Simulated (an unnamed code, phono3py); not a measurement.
# NaF (Villiaumite, Fm-3m): solver, mesh and scattering choices in phono3py, part 2 of 5

The second- and third-order constants of NaF (Villiaumite) come from an earlier supercell run; what does phono3py make of them?

What experiment has found for this phase:
- thermal conductivity 18.4 W/m/K near room temperature (given in “Combining the AFLOW GIBBS and Elastic Libraries to efficiently and robustly screen thermo-mechanical properties of solids”, 2017, arXiv:1611.05714)
- thermal conductivity 16.5 W/m/K near room temperature (given in “Predicting the lattice thermal conductivity of solids by solving the Boltzmann transport equation: AFLOW - AAPL an automated, accurate and efficient framework”, 2017, arXiv:1611.05481)

phono3py 4.10.0; DFT PBEsol, scalar-relativistic, plane waves, PAW; phono3py on the unnamed code's force constants.

So far, κ at 300 K (W/m/K): step 2 (relaxation-time solution) 23.1; step 4 (isotopes none) 23.1; step 5 (q-mesh of the transport sums 5×5×5) 33.

**6. Another q-mesh, third order supercell 3×3×3, supercell 6×6×6 (run 2)**

The q-mesh of the transport sums changes, with the same scattering terms.

File phono3py.yaml:

```yaml
phono3py:
  version: "4.10.0"
  frequency_unit_conversion_factor: 15.633302
  symmetry_tolerance: 1.00000e-05

physical_unit:
  atomic_mass: "AMU"
  length: "angstrom"

space_group:
  type: "Fm-3m"
  number: 225
  Hall_symbol: "-F 4 2 3"

primitive_matrix:
- [  1.000000000000000,  0.000000000000000,  0.000000000000000 ]
- [  0.000000000000000,  1.000000000000000,  0.000000000000000 ]
- [  0.000000000000000,  0.000000000000000,  1.000000000000000 ]

supercell_matrix:
- [   3,   0,   0 ]
- [   0,   3,   0 ]
- [   0,   0,   3 ]

# [primitive_cell block left out]
unit_cell:
  lattice:
  - [     0.000000000000000,     2.314569119000000,     2.314569119000000 ] # a
  - [     2.314569119000000,     0.000000000000000,     2.314569119000000 ] # b
  - [     2.314569119000000,     2.314569119000000,     0.000000000000000 ] # c
  points:
  - symbol: Na # 1
    coordinates: [  0.000000000000000,  0.000000000000000,  0.000000000000000 ]
    mass: 22.989769
    reduced_to: 1
  - symbol: F # 2
    coordinates: [  0.500000000000000,  0.500000000000000,  0.500000000000000 ]
    mass: 18.998403
    reduced_to: 2

# [supercell block left out]
phonon_supercell_matrix:
- [   6,   0,   0 ]
- [   0,   6,   0 ]
- [   0,   0,   6 ]

# [phonon_primitive_cell block left out]
# [phonon_supercell block left out]
nac:
  born_effective_charge:
  - # 1 (Na)
    - [  1.012066958530205,  0.000000000000000,  0.000000000000000 ]
    - [  0.000000000000000,  1.012066958530205,  0.000000000000000 ]
    - [  0.000000000000000,  0.000000000000000,  1.012066958530205 ]
  - # 2 (F)
    - [ -1.012066958530205,  0.000000000000000,  0.000000000000000 ]
    - [  0.000000000000000, -1.012066958530205,  0.000000000000000 ]
    - [  0.000000000000000,  0.000000000000000, -1.012066958530205 ]
  dielectric_constant:
    - [  1.894774368805514,  0.000000000000000,  0.000000000000000 ]
    - [  0.000000000000000,  1.894774368805514,  0.000000000000000 ]
    - [  0.000000000000000,  0.000000000000000,  1.894774368805514 ]
  unit_conversion_factor: 14.399645
```

Launch:

```sh
> phono3py phono3py.yaml --mesh 7 7 7 --br --isotope --ts 100 300 600
```

The program printed:

```text
[banner, memory and clock lines left out]
Rust backend (phonors) using rayon (16 threads).
Running in phono3py.load mode.
Spglib version 2.8.0
----------------------------- General settings -----------------------------
Run mode: conductivity-RTA
HDF5 data compression filter: gzip
Crystal structure was read from "phono3py.yaml".
Supercell (dim): [3 3 3]
Phonon supercell (dim-fc2): [6 6 6]
Primitive matrix:
  [1. 0. 0.]
  [0. 1. 0.]
  [0. 0. 1.]
Spacegroup: Fm-3m (225)
Use -v option to watch primitive cell, unit cell, and supercell structures.
[...]
7.852   (   0.139    3.662    0.000)    3.665
   7.987   (   2.033   -5.347   -0.000)    5.720
=================== End of collection of collisions ===================
----------- Thermal conductivity (W/m-k) with tetrahedron method -----------
#  T(K)        xx         yy         zz         yz         xz         xy
  100.0      77.641     77.641     77.641      0.000     -0.000     -0.000
  300.0      25.290     25.290     25.290      0.000     -0.000     -0.000
  600.0      12.679     12.679     12.679      0.000     -0.000     -0.000

Thermal conductivity related properties were written into
"kappa-m777.hdf5".
Summary of calculation was written in "phono3py.yaml".
```

Elapsed: 6 s, on 16 threads of Arm Neoverse N1, shared host; peak memory 0.33 GiB.

κ at 300 K goes from 23.1 in the base run to 25.3 W/(m K).

**7. Another q-mesh, third order supercell 3×3×3, supercell 6×6×6 (run 3)**

The q-mesh of the transport sums changes, with the same scattering terms.

phono3py.yaml is that of step 6.

Launch:

```sh
> phono3py phono3py.yaml --mesh 11 11 11 --br --isotope --ts 100 300 600
```

The program printed:

```text
[banner, memory and clock lines left out]
Rust backend (phonors) using rayon (16 threads).
Running in phono3py.load mode.
Spglib version 2.8.0
----------------------------- General settings -----------------------------
Run mode: conductivity-RTA
HDF5 data compression filter: gzip
Crystal structure was read from "phono3py.yaml".
Supercell (dim): [3 3 3]
Phonon supercell (dim-fc2): [6 6 6]
Primitive matrix:
  [1. 0. 0.]
  [0. 1. 0.]
  [0. 0. 1.]
Spacegroup: Fm-3m (225)
Use -v option to watch primitive cell, unit cell, and supercell structures.
[...]
7.879   (   0.536    4.446    0.000)    4.478
   7.975   (   1.285   -5.396   -0.000)    5.547
=================== End of collection of collisions ===================
----------- Thermal conductivity (W/m-k) with tetrahedron method -----------
#  T(K)        xx         yy         zz         yz         xz         xy
  100.0      74.356     74.356     74.356      0.000     -0.000     -0.000
  300.0      23.967     23.967     23.967      0.000     -0.000     -0.000
  600.0      12.000     12.000     12.000      0.000     -0.000     -0.000

Thermal conductivity related properties were written into
"kappa-m111111.hdf5".
Summary of calculation was written in "phono3py.yaml".
```

Elapsed: 7 s, on 16 threads; peak memory 0.33 GiB.

κ at 300 K goes from 23.1 in the base run to 24.0 W/(m K).

**8. Another q-mesh, third order supercell 3×3×3, supercell 6×6×6 (run 4)**

The q-mesh of the transport sums changes, with the same scattering terms.

phono3py.yaml is that of step 7.

Launch:

```sh
> phono3py phono3py.yaml --mesh 17 17 17 --br --isotope --ts 100 300 600
```

The program printed:

```text
[banner, memory and clock lines left out]
Rust backend (phonors) using rayon (16 threads).
Running in phono3py.load mode.
Spglib version 2.8.0
----------------------------- General settings -----------------------------
Run mode: conductivity-RTA
HDF5 data compression filter: gzip
Crystal structure was read from "phono3py.yaml".
Supercell (dim): [3 3 3]
Phonon supercell (dim-fc2): [6 6 6]
Primitive matrix:
  [1. 0. 0.]
  [0. 1. 0.]
  [0. 0. 1.]
Spacegroup: Fm-3m (225)
Use -v option to watch primitive cell, unit cell, and supercell structures.
[...]
7.897   (   0.000    5.065    0.764)    5.122
   7.964   (  -0.000   -5.327    0.780)    5.384
=================== End of collection of collisions ===================
----------- Thermal conductivity (W/m-k) with tetrahedron method -----------
#  T(K)        xx         yy         zz         yz         xz         xy
  100.0      74.364     74.364     74.364      0.000      0.000     -0.000
  300.0      23.516     23.516     23.516      0.000     -0.000     -0.000
  600.0      11.752     11.752     11.752      0.000     -0.000     -0.000

Thermal conductivity related properties were written into
"kappa-m171717.hdf5".
Summary of calculation was written in "phono3py.yaml".
```

Elapsed: 18 s, on 16 threads; peak memory 0.33 GiB.

W/m/K. Kappa, by row:

```
T (K)     xx     yy     zz  yz  xz  xy
  100  74.36  74.36  74.36   0   0   0
  300  23.52  23.52  23.52   0   0   0
  600  11.75  11.75  11.75   0   0   0
```

κ at 300 K goes from 23.1 in the base run to 23.5 W/(m K).

**9. Another q-mesh, third order supercell 3×3×3, supercell 6×6×6 (run 5)**

The q-mesh of the transport sums changes, with the same scattering terms.

phono3py.yaml is that of step 8.

Launch:

```sh
> phono3py phono3py.yaml --mesh 21 21 21 --br --isotope --ts 100 300 600
```

The program printed:

```text
[banner, memory and clock lines left out]
Rust backend (phonors) using rayon (16 threads).
Running in phono3py.load mode.
Spglib version 2.8.0
----------------------------- General settings -----------------------------
Run mode: conductivity-RTA
HDF5 data compression filter: gzip
Crystal structure was read from "phono3py.yaml".
Supercell (dim): [3 3 3]
Phonon supercell (dim-fc2): [6 6 6]
Primitive matrix:
  [1. 0. 0.]
  [0. 1. 0.]
  [0. 0. 1.]
Spacegroup: Fm-3m (225)
Use -v option to watch primitive cell, unit cell, and supercell structures.
[...]
7.905   (   0.000    5.106    0.624)    5.144
   7.959   (  -0.000   -5.311    0.668)    5.353
=================== End of collection of collisions ===================
----------- Thermal conductivity (W/m-k) with tetrahedron method -----------
#  T(K)        xx         yy         zz         yz         xz         xy
  100.0      73.481     73.481     73.481      0.000     -0.000     -0.000
  300.0      23.177     23.177     23.177      0.000     -0.000     -0.000
  600.0      11.581     11.581     11.581      0.000     -0.000     -0.000

Thermal conductivity related properties were written into
"kappa-m212121.hdf5".
Summary of calculation was written in "phono3py.yaml".
```

Elapsed: 45 s, on 16 threads; peak memory 0.33 GiB; 9.1 min of CPU time.

κ at 300 K goes from 23.1 in the base run to 23.2 W/(m K).

**10. Another q-mesh, third order supercell 3×3×3, supercell 6×6×6 (run 6)**

The q-mesh of the transport sums changes, with the same scattering terms.

phono3py.yaml is that of step 9.

Launch:

```sh
> phono3py phono3py.yaml --mesh 27 27 27 --br --isotope --ts 100 300 600
```

The program printed:

```text
[banner, memory and clock lines left out]
Rust backend (phonors) using rayon (16 threads).
Running in phono3py.load mode.
Spglib version 2.8.0
----------------------------- General settings -----------------------------
Run mode: conductivity-RTA
HDF5 data compression filter: gzip
Crystal structure was read from "phono3py.yaml".
Supercell (dim): [3 3 3]
Phonon supercell (dim-fc2): [6 6 6]
Primitive matrix:
  [1. 0. 0.]
  [0. 1. 0.]
  [0. 0. 1.]
Spacegroup: Fm-3m (225)
Use -v option to watch primitive cell, unit cell, and supercell structures.
[...]
7.913   (   0.401    5.067    0.000)    5.083
   7.954   (   0.514   -5.343   -0.000)    5.367
=================== End of collection of collisions ===================
----------- Thermal conductivity (W/m-k) with tetrahedron method -----------
#  T(K)        xx         yy         zz         yz         xz         xy
  100.0      72.773     72.773     72.773      0.000     -0.000     -0.000
  300.0      22.947     22.947     22.947      0.000     -0.000     -0.000
  600.0      11.466     11.466     11.466      0.000     -0.000     -0.000

Thermal conductivity related properties were written into
"kappa-m272727.hdf5".
Summary of calculation was written in "phono3py.yaml".
```

Run time: 2.9 min. Hardware: 16 threads; peak memory 0.33 GiB; 40 min of CPU time.

W/m/K. Kappa, by row:

```
T (K)     xx     yy     zz  yz  xz  xy
  100  72.77  72.77  72.77   0   0   0
  300  22.95  22.95  22.95   0   0   0
  600  11.47  11.47  11.47   0   0   0
```

κ at 300 K goes from 23.1 in the base run to 22.9 W/(m K).

**11. Another q-mesh, third order supercell 3×3×3, supercell 6×6×6 (run 7)**

The q-mesh of the transport sums changes, with the same scattering terms.

phono3py.yaml is that of step 10.

Launch:

```sh
> phono3py phono3py.yaml --mesh 35 35 35 --br --isotope --ts 100 300 600
```

The program printed:

```text
[banner, memory and clock lines left out]
Rust backend (phonors) using rayon (16 threads).
Running in phono3py.load mode.
Spglib version 2.8.0
----------------------------- General settings -----------------------------
Run mode: conductivity-RTA
HDF5 data compression filter: gzip
Crystal structure was read from "phono3py.yaml".
Supercell (dim): [3 3 3]
Phonon supercell (dim-fc2): [6 6 6]
Primitive matrix:
  [1. 0. 0.]
  [0. 1. 0.]
  [0. 0. 1.]
Spacegroup: Fm-3m (225)
Use -v option to watch primitive cell, unit cell, and supercell structures.
[...]
7.918   (   0.329    5.128    0.000)    5.139
   7.950   (   0.395   -5.326   -0.000)    5.341
=================== End of collection of collisions ===================
----------- Thermal conductivity (W/m-k) with tetrahedron method -----------
#  T(K)        xx         yy         zz         yz         xz         xy
  100.0      72.083     72.083     72.083      0.000     -0.000     -0.000
  300.0      22.708     22.708     22.708      0.000     -0.000     -0.000
  600.0      11.346     11.346     11.346      0.000     -0.000     -0.000

Thermal conductivity related properties were written into
"kappa-m353535.hdf5".
Summary of calculation was written in "phono3py.yaml".
```

The job ended after 13 min (16 threads; peak memory 0.33 GiB).

κ at 300 K goes from 23.1 in the base run to 22.7 W/(m K).

**12. Mesh convergence**

This step: DFT PBEsol, scalar-relativistic, plane waves, PAW (phono3py 4.10.0).

Series, by row:

```
mesh points along each axis  kappa at 100 K (W/m/K)  kappa at 300 K (W/m/K)  kappa at 600 K (W/m/K)  seconds
                          5                   102.9                      33                   16.47     5.74
                          7                   77.64                   25.29                   12.68     5.95
                         11                   74.36                   23.97                      12     7.03
                         17                   74.36                   23.52                   11.75    17.77
                         21                   73.48                   23.18                   11.58    44.61
                         27                   72.77                   22.95                   11.47    174.7
                         35                   72.08                   22.71                   11.35    773.7
```

**13. Boundary scattering, third order supercell 3×3×3, supercell 6×6×6**

A boundary term v/L is added to each rate, a simple model of grains or a thin sample.

This step: DFT PBEsol, scalar-relativistic, plane waves, PAW; phono3py on the unnamed code's force constants (phono3py 4.10.0).

phono3py.yaml is that of step 11.

Launch:

```sh
> phono3py phono3py.yaml --mesh 23 23 23 --br --isotope --boundary-mfp 1 --ts 100 150 200 300 400 500 600 800
```

The program printed:

```text
[banner, memory and clock lines left out]
Rust backend (phonors) using rayon (16 threads).
Running in phono3py.load mode.
Spglib version 2.8.0
----------------------------- General settings -----------------------------
Run mode: conductivity-RTA
HDF5 data compression filter: gzip
Crystal structure was read from "phono3py.yaml".
Supercell (dim): [3 3 3]
Phonon supercell (dim-fc2): [6 6 6]
Primitive matrix:
  [1. 0. 0.]
  [0. 1. 0.]
  [0. 0. 1.]
Spacegroup: Fm-3m (225)
Use -v option to watch primitive cell, unit cell, and supercell structures.
NAC parameters were read from "phono3py.yaml".
fc3 was read from "fc3.hdf5".
fc2 was read from "fc2.hdf5".
----------------------------- Force constants ------------------------------
Max drift of fc3: 0.00000000 (zzz) 0.00000000 (zzz) 0.00000000 (zzz)
Max drift of fc2: -0.00000000 (yy) -0.00000000 (yy)
--------------------------- Calculation settings ---------------------------
Non-analytical term correction (NAC): True
NAC unit conversion factor:  14.39964
BZ integration: Tetrahedron-method
Temperature:  100.0  150.0  200.0  300.0  400.0 ... 800.0
Cutoff frequency: 0.01
Mesh sampling: [ 23 23 23 ]
Generating grid system ... [ 23 23 23 ]
fc3-r2q-transformation over three atoms: True
--------------------------- Phonon calculations ----------------------------
  PRB 50, 13035(R) (1994), PRB 55, 10355 (1997)
  G-cutoff distance: 1.42, Number of G-points: 307, Lambda: 0.20
Running harmonic phonon calculations...
-------------------- Lattice thermal conductivity (RTA) --------------------
Running heat capacity calculations...
Running velocity calculations...
Running isotope scattering calculations with tetrahedron method...
======================= Grid point 0 (1/364) =======================
q-point: ( 0.00  0.00  0.00)
Boundary mean free path (micrometer): 1.00000
Mass variance parameters: 0.00e+00 0.00e+00
Number of triplets: 364
Frequency     group velocity (x, y, z)     |gv|
   0.000   (   0.000    0.000    0.000)    0.000
   0.000   (   0.000    0.000    0.000)    0.000
   0.000   (   0.000    0.000    0.000)    0.000
   7.176   (   0.000    0.000    0.000)    0.000
   7.176   (   0.000    0.000    0.000)    0.000
   7.176   (   0.000    0.000    0.000)    0.000
======================= Grid point 1 (2/364) =======================
q-point: ( 0.04  0.00  0.00)
Boundary mean free path (micrometer): 1.00000
Mass variance parameters: 0.00e+00 0.00e+00
Number of triplets: 1156
Frequency     group velocity (x, y, z)     |gv|
   0.576   ( -20.387   20.387   20.387)   35.310
   0.576   ( -20.387   20.387   20.387)   35.310
   0.893   ( -31.616   31.616   31.616)   54.760
   7.164   (   0.810   -0.810   -0.810)    1.402
   7.164   (   0.810   -0.810   -0.810)    1.402
  11.985   (   1.554   -1.554   -1.554)    2.692
[361 grid points left out]
======================= Grid point 2943 (364/364) =======================
q-point: (-0.26  0.48  0.22)
Boundary mean free path (micrometer): 1.00000
Mass variance parameters: 0.00e+00 0.00e+00
Number of triplets: 3180
Frequency     group velocity (x, y, z)     |gv|
   5.922   (  18.623   16.928    0.000)   25.167
   6.296   ( -18.770   12.099   -0.000)   22.332
   6.346   (   2.284  -22.989   -0.000)   23.102
   6.801   (  -1.663   -3.059   -0.000)    3.482
   7.909   (   0.447    5.014    0.000)    5.034
   7.957   (   0.605   -5.354   -0.000)    5.388
=================== End of collection of collisions ===================
----------- Thermal conductivity (W/m-k) with tetrahedron method -----------
#  T(K)        xx         yy         zz         yz         xz         xy
  100.0      60.061     60.061     60.061      0.000     -0.000     -0.000
  150.0      41.882     41.882     41.882      0.000     -0.000     -0.000
  200.0      32.112     32.112     32.112      0.000     -0.000     -0.000
  300.0      21.892     21.892     21.892      0.000     -0.000     -0.000
  400.0      16.608     16.608     16.608      0.000     -0.000     -0.000
  500.0      13.381     13.381     13.381      0.000     -0.000     -0.000
  600.0      11.205     11.205     11.205      0.000     -0.000     -0.000
  800.0       8.458      8.458      8.458      0.000     -0.000     -0.000

Thermal conductivity related properties were written into
"kappa-m232323.hdf5".
Summary of calculation was written in "phono3py.yaml".
```

Run time: 71 s. Hardware: 16 threads; peak memory 0.33 GiB.

This step gave:

- κ at 300 K: 21.89 W/m/K
- κ xx, yy, zz at 300 K: 21.89, 21.89, 21.89 W/m/K

W/m/K. Kappa, by row:

```
T (K)     xx     yy     zz  yz  xz  xy
  100  60.06  60.06  60.06   0   0   0
  150  41.88  41.88  41.88   0   0   0
  200  32.11  32.11  32.11   0   0   0
  300  21.89  21.89  21.89   0   0   0
  400  16.61  16.61  16.61   0   0   0
  500  13.38  13.38  13.38   0   0   0
  600  11.21  11.21  11.21   0   0   0
  800  8.458  8.458  8.458   0   0   0
```

κ at 300 K goes from 23.1 in the base run to 21.9 W/(m K).

**14. Boundary scattering, third order supercell 3×3×3, supercell 6×6×6 (run 2)**

A boundary term v/L is added to each rate, a simple model of grains or a thin sample.

phono3py.yaml is that of step 13.

Launch:

```sh
> phono3py phono3py.yaml --mesh 23 23 23 --br --isotope --boundary-mfp 100 --ts 100 150 200 300 400 500 600 800
```

The program printed:

```text
[banner, memory and clock lines left out]
Rust backend (phonors) using rayon (16 threads).
Running in phono3py.load mode.
Spglib version 2.8.0
----------------------------- General settings -----------------------------
Run mode: conductivity-RTA
HDF5 data compression filter: gzip
Crystal structure was read from "phono3py.yaml".
Supercell (dim): [3 3 3]
Phonon supercell (dim-fc2): [6 6 6]
Primitive matrix:
  [1. 0. 0.]
  [0. 1. 0.]
  [0. 0. 1.]
Spacegroup: Fm-3m (225)
Use -v option to watch primitive cell, unit cell, and supercell structures.
[...]
----------- Thermal conductivity (W/m-k) with tetrahedron method -----------
#  T(K)        xx         yy         zz         yz         xz         xy
  100.0      72.812     72.812     72.812      0.000     -0.000     -0.000
  150.0      46.645     46.645     46.645      0.000     -0.000     -0.000
  200.0      34.699     34.699     34.699      0.000     -0.000     -0.000
[...]
600.0      11.531     11.531     11.531      0.000     -0.000     -0.000
  800.0       8.649      8.649      8.649      0.000     -0.000     -0.000

Thermal conductivity related properties were written into
"kappa-m232323.hdf5".
Summary of calculation was written in "phono3py.yaml".
```

Run time: 72 s. Hardware: 16 threads; peak memory 0.33 GiB.

Numbers from this step:

- κ at 300 K: 23.07 W/m/K
- κ xx, yy, zz at 300 K: 23.07, 23.07, 23.07 W/m/K

W/m/K. Kappa, by row:

```
T (K)     xx     yy     zz  yz  xz  xy
  100  72.81  72.81  72.81   0   0   0
  150  46.65  46.65  46.65   0   0   0
  200   34.7   34.7   34.7   0   0   0
  300  23.07  23.07  23.07   0   0   0
  400  17.29  17.29  17.29   0   0   0
  500  13.84  13.84  13.84   0   0   0
  600  11.53  11.53  11.53   0   0   0
  800  8.649  8.649  8.649   0   0   0
```

κ at 300 K goes from 23.1 in the base run to 23.1 W/(m K).

(Part 2 of 5 ends here.)

[Logs are printed without paths, hosts, clocks, repeated set-up lines and the standing remarks that a program may print on its own settings, such as how far it seeks lower states.]

[Hosts, paths, dates, database ids (printed as entryN), source tags and the programs' standing remarks are cut or masked in the printed files.]

[A step with changed settings may run another functional than the one named; its input shows which.]
